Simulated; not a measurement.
**Al2O3 (R-3c): V_Al, q = +1**

Aim: the structure, spin and electronic states of V_Al in Al2O3 (R-3c) with charge +1. The model is a cell of 80 host atoms with 1 Al taken out.

Program: an electronic-structure code. Level of theory: plane-wave PAW DFT, PBEsol and r2SCAN; relaxation and single points of a defect supercell at fixed charge in a uniform background. Results are calculated unless marked as measured.

## Step 1: The structure

The cell holds 79 atoms: 31 Al and 48 O. Cell: a = 10.278 Å, b = 10.278 Å, c = 10.278 Å, α = 55.3°, β = 55.3°, γ = 55.3°. It derives from Al2O3 (space group R-3c). Nearest the centre at fractional (0.426, 0.426, 0.426): O19 at 1.86 Å, O48 at 1.86 Å, O25 at 1.86 Å, O46 at 1.97 Å, O17 at 1.97 Å, O24 at 1.97 Å, Al1 at 2.66 Å, Al62 at 2.80 Å. The cell carries charge +1.

As a file:

```xyz
79
Lattice="4.7733 2.7559 8.6752 -4.7733 2.7559 8.6752 0.0000 -5.5117 8.6752" Properties=species:S:1:pos:R:3 pbc="T T T"
Al    0.0000    0.0000    8.4317
Al    0.0000    0.0000    1.9253
Al    0.0000    0.0000    4.5811
O     0.9268   -1.3779    5.4220
O     1.6567    0.1137    7.5908
O    -1.6567   -0.1137    5.4220
O     0.7299    1.4916    5.4220
O    -0.7299   -1.4916    7.5908
O    -0.9268    1.3779    7.5908
Al    0.0000   -2.7559   12.7694
Al    0.0000   -2.7559   15.4252
Al    0.0000   -2.7559    6.2629
Al    0.0000   -2.7559    8.9188
O     0.9268   -4.1338    9.7597
O     1.6567   -2.6422   11.9285
O    -1.6567   -2.8696    9.7597
O     0.7299   -1.2642    9.7597
O    -0.7299   -4.2475   11.9285
O    -0.9268   -1.3779   11.9285
Al   -2.3867    1.3779   12.7694
Al   -2.3867    1.3779   15.4252
Al   -2.3867    1.3779    6.2629
Al   -2.3867    1.3779    8.9188
O    -1.4598    0.0000    9.7597
O    -0.7299    1.4916   11.9285
O    -4.0434    1.2642    9.7597
O    -1.6567    2.8696    9.7597
O    -3.1166   -0.1137   11.9285
O    -3.3135    2.7559   11.9285
Al   -2.3867   -1.3779   17.1070
Al   -2.3867   -1.3779   19.7628
Al   -2.3867   -1.3779   10.6005
Al   -2.3867   -1.3779   13.2564
O    -1.4598   -2.7559   14.0973
O    -0.7299   -1.2642   16.2661
O    -4.0434   -1.4916   14.0973
O    -1.6567    0.1137   14.0973
O    -3.1166   -2.8696   16.2661
O    -3.3135    0.0000   16.2661
Al    2.3867    1.3779   12.7694
Al    2.3867    1.3779   15.4252
Al    2.3867    1.3779    6.2629
Al    2.3867    1.3779    8.9188
O     3.3135    0.0000    9.7597
O     4.0434    1.4916   11.9285
O     0.7299    1.2642    9.7597
O     3.1166    2.8696    9.7597
O     1.6567   -0.1137   11.9285
O     1.4598    2.7559   11.9285
Al    2.3867   -1.3779   17.1070
Al    2.3867   -1.3779   19.7628
Al    2.3867   -1.3779   10.6005
Al    2.3867   -1.3779   13.2564
O     3.3135   -2.7559   14.0973
O     4.0434   -1.2642   16.2661
O     0.7299   -1.4916   14.0973
O     3.1166    0.1137   14.0973
O     1.6567   -2.8696   16.2661
O     1.4598    0.0000   16.2661
Al    0.0000    2.7559   17.1070
Al    0.0000    2.7559   19.7628
Al    0.0000    2.7559   10.6005
Al    0.0000    2.7559   13.2564
O     0.9268    1.3779   14.0973
O     1.6567    2.8696   16.2661
O    -1.6567    2.6422   14.0973
O     0.7299    4.2475   14.0973
O    -0.7299    1.2642   16.2661
O    -0.9268    4.1338   16.2661
Al    0.0000    0.0000   21.4446
Al    0.0000    0.0000   24.1004
Al    0.0000    0.0000   14.9382
Al    0.0000    0.0000   17.5940
O     0.9268   -1.3779   18.4349
O     1.6567    0.1137   20.6037
O    -1.6567   -0.1137   18.4349
O     0.7299    1.4916   18.4349
O    -0.7299   -1.4916   20.6037
O    -0.9268    1.3779   20.6037
```

Screening for the image-charge correction: ε∞ = (3.29, 3.29, 3.26), ε0 = (9.66, 9.66, 11.75), from a response run on this crystal (DFPT, PBEsol) at that run's own cell.

The cell's shortest repeat is 9.5 Å.

Spin is on, and the cell's moment is fixed at 2 μB.

## Step 2: Relaxation, PBEsol

Each atom starts 0.05 Å or so off its site in a random direction: a symmetric start keeps its symmetry, and would miss off-centre moves and Jahn–Teller distortions. Forces are taken at one point at (¼, ¼, ¼). The cell holds 1 electron fewer than the neutral one, with a uniform background that keeps it neutral on the whole. The moment is locked at 2 μB to get this spin state; other moments, where tried, are runs of their own.

File qp1_M2.relax/input.yaml:

```yaml
crystal:
  lattice:
    - [2.38665266, 1.37793456, 4.33762254]
    - [-2.38665266, 1.37793456, 4.33762254]
    - [0.0, -2.75586912, 4.33762254]
  atoms:
    - { symbol: Al, position: [0.6479532, 0.6479532, 0.6479532] }
    - { symbol: Al, position: [0.8520468, 0.8520468, 0.8520468] }
    - { symbol: Al, position: [0.1479532, 0.1479532, 0.1479532] }
    - { symbol: Al, position: [0.3520468, 0.3520468, 0.3520468] }
    - { symbol: O, position: [0.44416831, 0.05583169, 0.75] }
    - { symbol: O, position: [0.94416831, 0.25, 0.55583169] }
    - { symbol: O, position: [0.05583169, 0.75, 0.44416831] }
    - { symbol: O, position: [0.75, 0.44416831, 0.05583169] }
    - { symbol: O, position: [0.25, 0.55583169, 0.94416831] }
    - { symbol: O, position: [0.55583169, 0.94416831, 0.25] }
  supercell: [2, 2, 2]
  defects: [{ vacancy: 1 }]
total_charge: 1
basis:
  ecutwfc: 420
  xc_grid: 2
hamiltonian:
  xc: pbesol
  pseudopotentials: { kind: paw, paw: { folder: soft_1 }, xc_functional: pbe }
kpoints:
  mp_grid: { grid: [1, 1, 1], shift: [0.25, 0.25, 0.25] }
magnetization:
  spin_polarized: true
  initial_magnetization: 2
  spin_locking: { lock_magnetization: hard }
scf:
  occupations: { method: fixed }
  max_iter: 100
output:
  forces: true
  charged_corrections: { epsilon: [3.29, 3.29, 3.26], static_epsilon: [9.66, 9.66, 11.75] }
relax:
  f_tol: 0.02
  max_steps: 80
  random_displacement: { amplitude: 0.05, seed: 9093 }
checkpoint:
  write: "../qp1_M2.relax.run"
  compress: false
  write_wavefunctions: true
  write_every: 100000
```

Launch:

```sh
$ dft run input.yaml --threads 4 --pin off --max-ram 7536MiB --backend cpu --events-out ev --progress --plain --runs-dir out
```

Numbers of over 12 decimals in the logs are rounded to 6 here.

What it wrote:

```text
[... repeated set-up lines and file paths are left out, and long positions are rounded to six places ...]
Engine: dft, x86_64-unknown-linux-gnu
Pseudopotentials: kind: paw
Pseudopotential: Al, paw, valence charge 3, recommended cutoff 420 eV (normal), soft_1/Al.paw
Pseudopotential: O, paw, valence charge 6, recommended cutoff 420 eV (normal), soft_1/O.paw
Functional definition: PBEsol
  exchange = pbesol_x
  correlation = pbesol_c
Crystal: 79 atoms, lattice volume = 684.717 Å³
Basis set: ecut = 420 eV, 13355 PW (Γ), exchange–correlation on 144×144×144 points (8 copies of the dense FFT grid, shifted against one another)
Bands: 270, of which v1, the nominal top of the filled ones, is band 190 counted from 1 (189 counted from 0)
Symmetry: 1 space group operations
k-points: 1
Non-local potential: Al, projectors of the file, l = 0: 2, l = 1: 2, l = 2: 1
Non-local potential: O, projectors of the file, l = 0: 2, l = 1: 2, l = 2: 1
PAW form: soft (Blöchl's): semilocal exchange-correlation on the pseudo side does not see the compensation charge
PAW frozen core: Al, regenerated for the run's functional, and the local potential with it (the file was generated under x = pbe(κ = 0.804, μ = 0.219515), c = pbe(β = 0.066725))
PAW frozen core: O, regenerated for the run's functional, and the local potential with it (the file was generated under x = pbe(κ = 0.804, μ = 0.219515), c = pbe(β = 0.066725))
PAW one-centre angular grid: Al, 110 points (default); XC on 64 Gauss nodes
PAW one-centre angular grid: O, 110 points (default); XC on 64 Gauss nodes
Initial density: superposition of atomic densities (chi_scale 0.1, normalization cell, long waves kept (reshape's long-wave potential 0.24 eV rms))
Starting moments: Σ|m| = 2 μB on 79 of 79 sites
Initial wavefunctions: pseudopotential atomic-orbital guess
Functional: x = pbesol(κ = 0.804, μ = 0.123457), c = pbesol(β = 0.046)
SCF iter   1: F=—  HF=-43326.001219 eV  |F-HF|=—  |Δ(HF+E_count)|=         —  Δρ=6.59e-2 (↑6.21e-2 ↓6.59e-2)  dr2=1.05e2  dr2_m=9.70e-1  M=2.000 μB ∫|m|=2.032 μB  β_m=0.30  ethr=3.10e-3  ⟨swp⟩=5.0  Hψ=1624  notcnv=0  defer=154
preconditioner: auto → Resta (q_TF=auto, 2.473 Å⁻¹)  ε∞=3.4  [insulator: Δε(μ)=0.018 eV  Ē_g=17.982 eV  n_scr=174 (ndim 8)  ℏωp=27.7 eV  f_vac=0.000  ε∞_Penn≈3.4]
spin=Collinear: Resta preconditioning applied to the charge; magnetization (m = ρ↑ − ρ↓) channel mixes plain (no charge-response kernel on spin).
SCF iter   2: F=—  HF=-43307.048016 eV  |F-HF|=—  |Δ(HF+E_count)|=    1.90e1  Δρ=4.36e-2 (↑3.79e-2 ↓4.36e-2)  dr2=4.92e1  dr2_m=7.90e-1  M=2.000 μB ∫|m|=2.041 μB  β_m=0.38  ethr=3.10e-3  ⟨swp⟩=3.0  Hψ=923  notcnv=0  defer=155
SCF iter   3: F=—  HF=-43303.867284 eV  |F-HF|=—  |Δ(HF+E_count)|=    3.18e0  Δρ=4.11e-2 (↑3.09e-2 ↓4.11e-2)  dr2=3.85e1  dr2_m=6.51e-1  M=2.000 μB ∫|m|=2.088 μB  β_m=0.35  ethr=3.10e-3  ⟨swp⟩=3.0  Hψ=947  notcnv=0  defer=155
SCF iter   4: F=—  HF=-43300.952465 eV  |F-HF|=—  |Δ(HF+E_count)|=    2.91e0  Δρ=2.76e-2 (↑2.63e-2 ↓2.76e-2)  dr2=1.90e1  dr2_m=2.38e-1  M=2.000 μB ∫|m|=2.105 μB  β_m=0.36  ethr=3.10e-3  ⟨swp⟩=2.5  Hψ=772  notcnv=0  defer=155
SCF iter   5: F=—  HF=-43299.503493 eV  |F-HF|=—  |Δ(HF+E_count)|=    1.45e0  Δρ=2.11e-2 (↑1.55e-2 ↓2.11e-2)  dr2=8.50e0  dr2_m=3.04e-1  M=2.000 μB ∫|m|=2.444 μB  β_m=0.48  ethr=3.10e-3  ⟨swp⟩=2.0  Hψ=560  notcnv=0  defer=156
SCF iter   6: F=—  HF=-43299.903184 eV  |F-HF|=—  |Δ(HF+E_count)|=   4.00e-1  Δρ=3.60e-2 (↑1.72e-2 ↓3.60e-2)  dr2=1.92e1  dr2_m=1.27e0  M=2.000 μB ∫|m|=2.201 μB  β_m=0.30  ethr=2.24e-3  ⟨swp⟩=3.0  Hψ=686  notcnv=0  defer=155  recentre
SCF iter   7: F=—  HF=-43298.557478 eV  |F-HF|=—  |Δ(HF+E_count)|=    1.35e0  Δρ=1.27e-2 (↑1.25e-2 ↓1.27e-2)  dr2=2.21e0  dr2_m=4.93e-1  M=2.000 μB ∫|m|=3.169 μB  β_m=0.38  ethr=2.24e-3  ⟨swp⟩=2.0  Hψ=565  notcnv=0  defer=155
SCF iter   8: F=—  HF=-43298.544352 eV  |F-HF|=—  |Δ(HF+E_count)|=   1.31e-2  Δρ=1.03e-2 (↑8.44e-3 ↓1.03e-2)  dr2=1.05e0  dr2_m=3.37e-1  M=2.000 μB ∫|m|=3.302 μB  β_m=0.69  ethr=5.81e-4  ⟨swp⟩=2.0  Hψ=476  notcnv=0  defer=156
SCF iter   9: F=—  HF=-43299.046479 eV  |F-HF|=—  |Δ(HF+E_count)|=   5.02e-1  Δρ=2.43e-2 (↑8.31e-3 ↓2.43e-2)  dr2=9.72e0  dr2_m=6.01e-1  M=2.000 μB ∫|m|=3.325 μB  β_m=0.47  ethr=2.77e-4  ⟨swp⟩=3.0  Hψ=685  notcnv=0  defer=156  recentre
SCF iter  10: F=—  HF=-43298.690129 eV  |F-HF|=—  |Δ(HF+E_count)|=   3.56e-1  Δρ=1.27e-2 (↑3.88e-3 ↓1.27e-2)  dr2=1.81e0  dr2_m=2.29e-1  M=2.000 μB ∫|m|=3.345 μB  β_m=0.44  ethr=2.77e-4  ⟨swp⟩=3.0  Hψ=706  notcnv=0  defer=155
SCF iter  11: F=—  HF=-43298.702596 eV  |F-HF|=—  |Δ(HF+E_count)|=   1.25e-2  Δρ=8.50e-3 (↑6.73e-3 ↓8.50e-3)  dr2=1.26e0  dr2_m=1.22e-1  M=2.000 μB ∫|m|=3.620 μB  β_m=0.36  ethr=2.77e-4  ⟨swp⟩=2.0  Hψ=564  notcnv=0  defer=156
SCF iter  12: F=—  HF=-43298.635694 eV  |F-HF|=—  |Δ(HF+E_count)|=   6.69e-2  Δρ=3.74e-3 (↑3.74e-3 ↓2.82e-3)  dr2=2.40e-1  dr2_m=2.52e-2  M=2.000 μB ∫|m|=3.543 μB  β_m=0.38  ethr=2.77e-4  ⟨swp⟩=2.0  Hψ=391  notcnv=0  defer=153
SCF iter  13: F=—  HF=-43298.658703 eV  |F-HF|=—  |Δ(HF+E_count)|=   2.30e-2  Δρ=1.29e-2 (↑1.89e-3 ↓1.29e-2)  dr2=1.44e0  dr2_m=2.70e-1  M=2.000 μB ∫|m|=3.437 μB  β_m=0.36  ethr=6.32e-5  ⟨swp⟩=2.0  Hψ=409  notcnv=0  defer=156  recentre
SCF iter  14: F=—  HF=-43298.635584 eV  |F-HF|=—  |Δ(HF+E_count)|=   2.31e-2  Δρ=8.41e-3 (↑1.28e-3 ↓8.41e-3)  dr2=4.87e-1  dr2_m=1.35e-1  M=2.000 μB ∫|m|=3.489 μB  β_m=0.12  ethr=6.32e-5  ⟨swp⟩=2.0  Hψ=536  notcnv=0  defer=156
SCF iter  15: F=—  HF=-43298.643697 eV  |F-HF|=—  |Δ(HF+E_count)|=   8.11e-3  Δρ=7.90e-3 (↑1.62e-3 ↓7.90e-3)  dr2=4.46e-1  dr2_m=1.18e-1  M=2.000 μB ∫|m|=3.556 μB  β_m=0.09  ethr=6.32e-5  ⟨swp⟩=2.0  Hψ=391  notcnv=0  defer=155
SCF iter  16: F=—  HF=-43298.657353 eV  |F-HF|=—  |Δ(HF+E_count)|=   1.37e-2  Δρ=9.78e-3 (↑2.05e-3 ↓9.78e-3)  dr2=8.18e-1  dr2_m=1.48e-1  M=2.000 μB ∫|m|=3.542 μB  β_m=0.23  ethr=6.32e-5  ⟨swp⟩=2.0  Hψ=541  notcnv=0  defer=156
SCF iter  17: F=—  HF=-43298.645249 eV  |F-HF|=—  |Δ(HF+E_count)|=   1.21e-2  Δρ=2.04e-3 (↑9.04e-4 ↓2.04e-3)  dr2=1.99e-2  dr2_m=9.21e-3  M=2.000 μB ∫|m|=3.542 μB  β_m=0.62  ethr=6.32e-5  ⟨swp⟩=2.0  Hψ=558  notcnv=0  defer=154
SCF iter  18: F=—  HF=-43298.648239 eV  |F-HF|=—  |Δ(HF+E_count)|=   2.99e-3  Δρ=1.58e-3 (↑1.15e-3 ↓1.58e-3)  dr2=3.20e-2  dr2_m=5.32e-3  M=2.000 μB ∫|m|=3.543 μB  β_m=0.62  ethr=5.23e-6  ⟨swp⟩=2.0  Hψ=716  notcnv=0  defer=156
SCF iter  19: F=—  HF=-43298.646610 eV  |F-HF|=—  |Δ(HF+E_count)|=   1.63e-3  Δρ=9.32e-4 (↑5.71e-4 ↓9.32e-4)  dr2=8.27e-3  dr2_m=1.73e-3  M=2.000 μB ∫|m|=3.537 μB  β_m=0.57  ethr=5.23e-6  ⟨swp⟩=2.5  Hψ=716  notcnv=0  defer=156
[...]
relax step   9: F+E_penalty+E_count = -43301.35948730 eV  Δ(F+E_penalty+E_count) = -3.599e-8 eV  max|allowed force component| = 1.675e-2 eV/Å  Δτ_max = 0.0000 Å  (4 SCF iters, accepted)
SCF iter   1: F=—  HF=-43301.359274 eV  |F-HF|=—  |Δ(HF+E_count)|=         —  Δρ=4.25e-4 (↑1.71e-4 ↓4.25e-4)  dr2=1.94e-3  dr2_m=3.09e-4  M=2.000 μB ∫|m|=3.770 μB  β_m=0.30  ethr=1.02e-5  ⟨swp⟩=4.0  Hψ=676  notcnv=0  defer=156
SCF iter   2: F=—  HF=-43301.360259 eV  |F-HF|=—  |Δ(HF+E_count)|=   9.85e-4  Δρ=2.59e-3 (↑1.35e-4 ↓2.59e-3)  dr2=6.37e-2  dr2_m=9.85e-3  M=2.000 μB ∫|m|=3.769 μB  β_m=0.30  ethr=5.10e-7  ⟨swp⟩=2.0  Hψ=567  notcnv=0  defer=152
SCF iter   3: F=—  HF=-43301.359230 eV  |F-HF|=—  |Δ(HF+E_count)|=   1.03e-3  Δρ=2.98e-4 (↑6.87e-5 ↓2.98e-4)  dr2=8.29e-4  dr2_m=1.40e-4  M=2.000 μB ∫|m|=3.768 μB  β_m=0.28  ethr=5.10e-7  ⟨swp⟩=2.0  Hψ=598  notcnv=0  defer=152
SCF iter   4: F=—  HF=-43301.359201 eV  |F-HF|=—  |Δ(HF+E_count)|=   2.85e-5  Δρ=6.24e-5 (↑5.77e-5 ↓6.24e-5)  dr2=5.21e-5  dr2_m=1.15e-5  M=2.000 μB ∫|m|=3.769 μB  β_m=0.30  ethr=2.18e-7  ⟨swp⟩=1.0  Hψ=388  notcnv=0  defer=152
SCF iter   5: F=—  HF=-43301.359683 eV  |F-HF|=—  |Δ(HF+E_count)|=   4.82e-4  Δρ=4.36e-5 (↑1.83e-5 ↓4.36e-5)  dr2=2.00e-5  dr2_m=3.22e-6  M=2.000 μB ∫|m|=3.769 μB  β_m=0.26  ethr=1.37e-8  ⟨swp⟩=2.0  Hψ=640  notcnv=0  defer=152
SCF iter   6: F=—  HF=-43301.359682 eV  |F-HF|=—  |Δ(HF+E_count)|=   7.60e-7  Δρ=1.17e-5 (↑8.82e-6 ↓1.17e-5)  dr2=1.51e-6  dr2_m=1.61e-7  M=2.000 μB ∫|m|=3.769 μB  β_m=0.30  ethr=5.27e-9  ⟨swp⟩=1.5  Hψ=389  notcnv=0  defer=152
SCF iter   7: F=—  HF=-43301.359682 eV  |F-HF|=—  |Δ(HF+E_count)|=   1.13e-7  Δρ=6.22e-6 (↑4.95e-6 ↓6.22e-6)  dr2=3.79e-7  dr2_m=5.81e-8  M=2.000 μB ∫|m|=3.769 μB  β_m=0.36  ethr=3.97e-10  ⟨swp⟩=2.0  Hψ=686  notcnv=0  defer=152
SCF iter   8: F=—  HF=-43301.359682 eV  |F-HF|=—  |Δ(HF+E_count)|=   1.77e-8  Δρ=3.48e-6 (↑2.58e-6 ↓3.48e-6)  dr2=1.76e-7  dr2_m=2.07e-8  M=2.000 μB ∫|m|=3.769 μB  β_m=0.36  ethr=2.63e-11  ⟨swp⟩=3.0  Hψ=1304  notcnv=0
iter 9 did not close the SCF: its close was put off for a magnetic moment that had not settled (scf_convergence_deferred on its scf_iter line)
SCF iter   9: F=-43301.359682 eV  HF=-43301.359682 eV  |F-HF|=4.66e-8  |Δ(HF+E_count)|=   4.64e-9  Δρ=2.24e-6 (↑1.36e-6 ↓2.24e-6)  dr2=6.42e-8  dr2_m=8.41e-9  M=2.000 μB ∫|m|=3.769 μB  β_m=0.31  ethr=2.63e-11  ⟨swp⟩=3.0  Hψ=1182  notcnv=0
SCF iter  10: F=-43301.359682 eV  HF=-43301.359682 eV  |F-HF|=7.35e-10  |Δ(HF+E_count)|=   3.00e-9  Δρ=5.70e-7 (↑5.69e-7 ↓5.70e-7)  dr2=3.40e-9  dr2_m=8.32e-10  M=2.000 μB ∫|m|=3.769 μB  ethr=1.69e-11  ⟨swp⟩=2.0  Hψ=1149  notcnv=0
SCF 10 converged in 10 iterations: F = -43301.359682 eV  dr2 = 3.40e-9
relax step  10: F+E_penalty+E_count = -43301.35968179 eV  Δ(F+E_penalty+E_count) = -1.945e-4 eV  max|allowed force component| = 9.680e-3 eV/Å  Δτ_max = 0.0017 Å  (10 SCF iters, accepted)
NSCF: frozen V_eff on 1 k-points
the band table was solved once a step of the walk had ended and its energy, with any forces and stress, was formed, with the checks that follow a solve (2837 applications of the Hamiltonian). They found nothing against the state; [...]
SCF converged after 10 iterations
Stability checked in part: among states of this total moment the steps that led to this state did not find it unstable. No probe was made; neither looks for a lower state of another moment (fixed_total_moment; see scf.lower_state_search)
Magnetization: 2.0000 μB (191.0000 up, 189.0000 down)
Absolute magnetization: 3.7831 μB (∫|ρ↑−ρ↓|, with the PAW one-centre terms)
Spin contamination: 0.9810 ħ² per cell (⟨S²⟩ above its minimum at these occupations)
Per-site moments (μB) at R_I (Å): [(-0.000328939, 0.779075), (-0.00017194, 0.768052), (3.852764697540217e-6, 0.765267), [... 76 left out ...]
Free energy (F): -43301.359682 eV
Harris-Foulkes:  -43301.359682 eV  (|F-HF|=7.35e-10)
Internal energy: -43301.359682 eV  (E = F + TS)
E sigma→0 (E₀):  -43301.359682 eV
Fermi energy:    7.322734 (↑ 7.107674, ↓ 7.342700) eV
--- Per-component energies (eV) ---
  E_band       = 316.341011
  E_kinetic    = 9030.695784
  E_local      = -15934.144859  (includes V_loc(G=0)·N_el)
  E_nonlocal   = 2818.532077
  E_hartree    = 5987.356608
  E_xc         = -4622.900583
  E_vxc        = -5358.838092  (∫ρ·V_xc dr)
  E_paw        = -21716.354782  (= ΣΔE_a)
  E_vpaw       = -2214.654759  (= ΣTr[D̂ρ^β])
  E_aug_tail   = 0.037822  (compensation charges beyond the density's cutoff)
  E_ewald      = -18866.868879
  E_core_change = 2.287131  (= ΣΔE_core)
  E_smearing   = -0.000000  (= −TS)
  E_closure    = 0.000000  (closes the sum)
  E_deformation_potential = 18.194722  (in the stress; not in F)
  Σ components = -43301.359682   (vs F -43301.359682, Δ=0.00e0)
--- Forces (eV/Å), atoms counted from 1 ---
  atom   1  Al     0.00358306    -0.00757022    -0.00967991
  atom   2  Al     0.00032466    -0.00017764    -0.00108186
  [... 14 atoms left out ...]
  atom  17  O      0.00231975     0.00356055     0.00090431
  [... 1 atom left out ...]
  atom  19  O     -0.00367630     0.00673315    -0.00490669
  [... 4 atoms left out ...]
  atom  24  O      0.00254287     0.00201027     0.00140456
  atom  25  O      0.00180935     0.00279302    -0.00137872
  [... 6 atoms left out ...]
  atom  32  Al    -0.00207114    -0.00047318     0.00016798
  [... 13 atoms left out ...]
  atom  46  O      0.00520138     0.00165048    -0.00374340
  [... 1 atom left out ...]
  atom  48  O     -0.00387406    -0.00240207    -0.00534622
  [... 3 atoms left out ...]
  atom  52  Al     0.00177581    -0.00168884     0.00200500
  [... 9 atoms left out ...]
  atom  62  Al    -0.00434359     0.00356702     0.00049542
  [... 17 atoms left out ...]
  max |Σ_I F_I| component: 1.36e-5 eV/Å
--- Charged-cell corrections in eV (Makov–Payne, q = +1.000 e, ε = [9.660, 9.660, 11.750]) ---
  F (periodic)     = -43301.359682  (uncorrected; the corrections below are reported, never added to it)
  E_corr1          = +0.228800  (monopole, q²α_M/2ε̄L, of the cell on which ε is isotropic)
  F Makov-Payne    = -43301.130882  (F + E_corr1; no measured alignment; for a localised charge, not one spread in a band: unchecked)
  no potential alignment in this run, which stands beside a crystal: run the host's input off dft write-host-input, and read the two finished runs by dft place-levels (neither reads a slab, a wire or a sheet, whose cell leaves a vacuum)
--- Band table (eV) ---
  k-point 0 ↑: bands = ["-11.8904", "-11.3797", "-10.9906", "-10.9441", [... 262 left out ...] "20.2623", "20.2927", "20.3871", "20.4026"]
  k-point 0 ↓: bands = ["-11.8572", "-11.3379", "-10.9808", "-10.8882", [... 262 left out ...] "20.2850", "20.3193", "20.4006", "20.4184"]
--- Relaxed structure (10 steps of the walk, 8 accepted, 0 SCFs on fresh bases) ---
  F+E_penalty+E_count = -43301.35968179 eV   max|allowed force component| = 9.680e-3 eV/Å
  atoms:
    - { symbol: Al, position: [0.326205, 0.327622, 0.324294] }
    - { symbol: Al, position: [0.073708, 0.074032, 0.074881] }
    [... 14 atoms left out ...]
    - { symbol: O, position: [0.372096, 0.202221, 0.531370] }
    [... 1 atom left out ...]
    - { symbol: O, position: [0.262309, 0.474732, 0.641160] }
    [... 4 atoms left out ...]
    - { symbol: O, position: [0.210865, 0.527161, 0.371951] }
    - { symbol: O, position: [0.475941, 0.642774, 0.259771] }
    [... 6 atoms left out ...]
    - { symbol: Al, position: [0.084311, 0.571303, 0.567346] }
    [... 13 atoms left out ...]
    - { symbol: O, position: [0.528641, 0.372602, 0.206225] }
    [... 1 atom left out ...]
    - { symbol: O, position: [0.640379, 0.261198, 0.476437] }
    [... 3 atoms left out ...]
    - { symbol: Al, position: [0.570907, 0.080070, 0.573143] }
    [... 9 atoms left out ...]
    - { symbol: Al, position: [0.571437, 0.567922, 0.082744] }
    [... 17 atoms left out ...]
```

It took 4.2 min on 4 threads of Intel Xeon Platinum 8259CL at 2.50GHz (Skylake/Cascade Lake), shared host; peak memory 2.3 GiB; 16 min of CPU time.

Step by step:

```csv
step,energy less that of the first step (eV),largest force component (eV/Å)
1,0.0000,1.7842
2,-1.7081,0.9582
3,-2.6732,0.2137
4,-2.6264,0.5108
5,-2.7045,0.1151
6,-2.6801,0.2550
7,-2.7113,0.0614
8,-2.7126,0.0166
9,-2.7126,0.0168
10,-2.7128,0.0097
```

Relaxation steps 4, 6 were tried and not accepted.

The atoms that moved most (Å, from the sites as typed, ahead of the random displacement, the mean shift of all atoms taken out):

```csv
atom,dx,dy,dz,length
O17,0.081,-0.080,-0.167,0.202
O25,-0.067,0.162,0.031,0.178
O46,0.015,0.085,-0.152,0.174
O48,0.153,-0.025,0.027,0.157
O19,-0.087,-0.123,0.028,0.153
O24,-0.050,-0.014,-0.130,0.140
Al32,0.062,0.060,0.009,0.087
Al13,-0.049,-0.056,-0.026,0.079
```

The largest force component ends at 0.0097 eV/Å, within the tolerance of 0.02 eV/Å. The energy fell by 2.71 eV, counted from the randomly displaced start.

Neighbours of the ideal centre at the end:

```csv
atom,distance (Å)
O19,2.010
O48,2.012
O25,2.030
O24,2.099
O46,2.135
O17,2.169
Al1,2.602
Al32,2.716
Al62,2.727
Al52,2.752
```

(Part 1 of 2 ends here.)

[Logs are printed without paths, hosts, clocks, repeated set-up lines and the standing remarks that a program may print on its own settings, such as how far it seeks lower states.]

[Hosts, paths, dates, database ids (printed as entryN), source tags and the programs' standing remarks are cut or masked in the printed files.]

[A defect's name tells the site on which it was built; relaxed atoms can leave that site.]

[For some hosts the program warned that the k-mesh of the response run may be too coarse for force constants and the static dielectric constant; such warnings are not shown here.]
